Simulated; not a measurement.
## Ba3PbO, mode at q = (-0.5, -0.5, -0.5) of 14.1i cm⁻¹, pattern of space group no. 74: energy from the parent against largest atomic shift, fitted and tested on a withheld row

System: Ba3PbO, mode at q = (-0.5, -0.5, -0.5) of 14.1i cm⁻¹, pattern of space group no. 74, 6 Ba, 2 Pb and 2 O in the cell. Cell as run: a = 7.656, b = 7.656, c = 7.656 Å, angles 90.0, 60.0, 60.0°, 10 atoms. From the study “What Ba3PbO (Pm-3m) distorts into”.

Method: DFT PBEsol, scalar-relativistic, plane waves, PAW; PAW set soft_1. Settings shared by all rows: cutoff 420 eV, 8×8×8 k-mesh, Methfessel-Paxton occupations, smearing width 0.2 eV. How so shallow a well moves with the k mesh was not tested. Each path keeps the symmetry of its pattern, so a lower phase may lie along a pattern not tried. Spin-orbit coupling is left out, which can matter for the heavy elements here. A phonon run warned that its eigensolver left some bands unconverged in a pass.

The table, with one value held back:

```csv
largest atomic shift (Å),energy from the parent (meV/atom)
0,0.000
0.04,-0.033
0.08,?
0.14,-0.288
0.22,-0.285
0.32,0.997
0.45,7.548
```

Q: Choose a law, fit it, and give the withheld energy from the parent (largest atomic shift = 0.08 Å).

**Law.** Measured from the parent, where it is zero, the energy is expanded in even powers of the amplitude, as for a mode whose two signs are alike. In symbols, E = c2 u² + c4 u⁴ + c6 u⁶, with energy from the parent in meV/atom.

**Fit.** Least squares on 5 rows gives c2 = -20.483, c4 = 305.346 and c6 = -99.3938.

```csv
largest atomic shift (Å),computed,fit,computed − fit
0.04,-0.033,-0.0320,-0.0010
0.14,-0.288,-0.2849,-0.0031
0.22,-0.285,-0.2874,0.0024
0.32,0.997,0.9976,-0.0006
0.45,7.548,7.5479,0.0001
```

The quadratic term is negative, so the parent is unstable along this mode; the fit's minimum lies at u = 0.185 Å, 0.347 meV/atom down.

**Prediction.** At largest atomic shift = 0.08 Å the law predicts -0.1186 meV/atom. The computed value is -0.121 meV/atom, 0.0024 below the prediction. The row lies between fitted rows, so this is an interpolation. The miss is 1.3 times the rms residual of the fit, 0.0018.

Measured cost of this study's runs, whether or not they are used above (PBEsol, Ba3PbO, cutoff 420 eV), all on 4 threads of Arm Neoverse V1, shared host:

| run | atoms | k-mesh | q-mesh | runs | wall time |
| --- | --- | --- | --- | --- | --- |
| SCF | 5 | 4×4×4 | – | 1 | 1.3 s |
| cell relaxation | 5 | 8×8×8 | – | 2 | 12 to 13 s each |
| DFPT phonons | 5 | 8×8×8 | – | 1 | 1.7 min |
| DFPT phonons | 5 | 8×8×8 | 2×2×2 | 3 | 6.6 to 7.7 min each |
| SCF | 5 | 8×8×8 | – | 2 | 3.3 to 4.8 s each |
| SCF | 10 | 8×8×8 | – | 20 | 13 to 43 s each |
| cell relaxation | 10 | 8×8×8 | – | 3 | 53 s to 2.7 min each |
| DFPT phonons | 10 | 8×8×8 | – | 1 | 40 min |
| cell relaxation | 10 | 6×6×6 | – | 1 | 30 s |
| DFPT phonons | 10 | 6×6×6 | – | 1 | 13 min |

[Logs are printed without paths, hosts, clocks, repeated set-up lines and the standing remarks that a program may print on its own settings, such as how far it seeks lower states.]

[Hosts, paths, dates, database ids (printed as entryN), source tags and the programs' standing remarks are cut or masked in the printed files.]
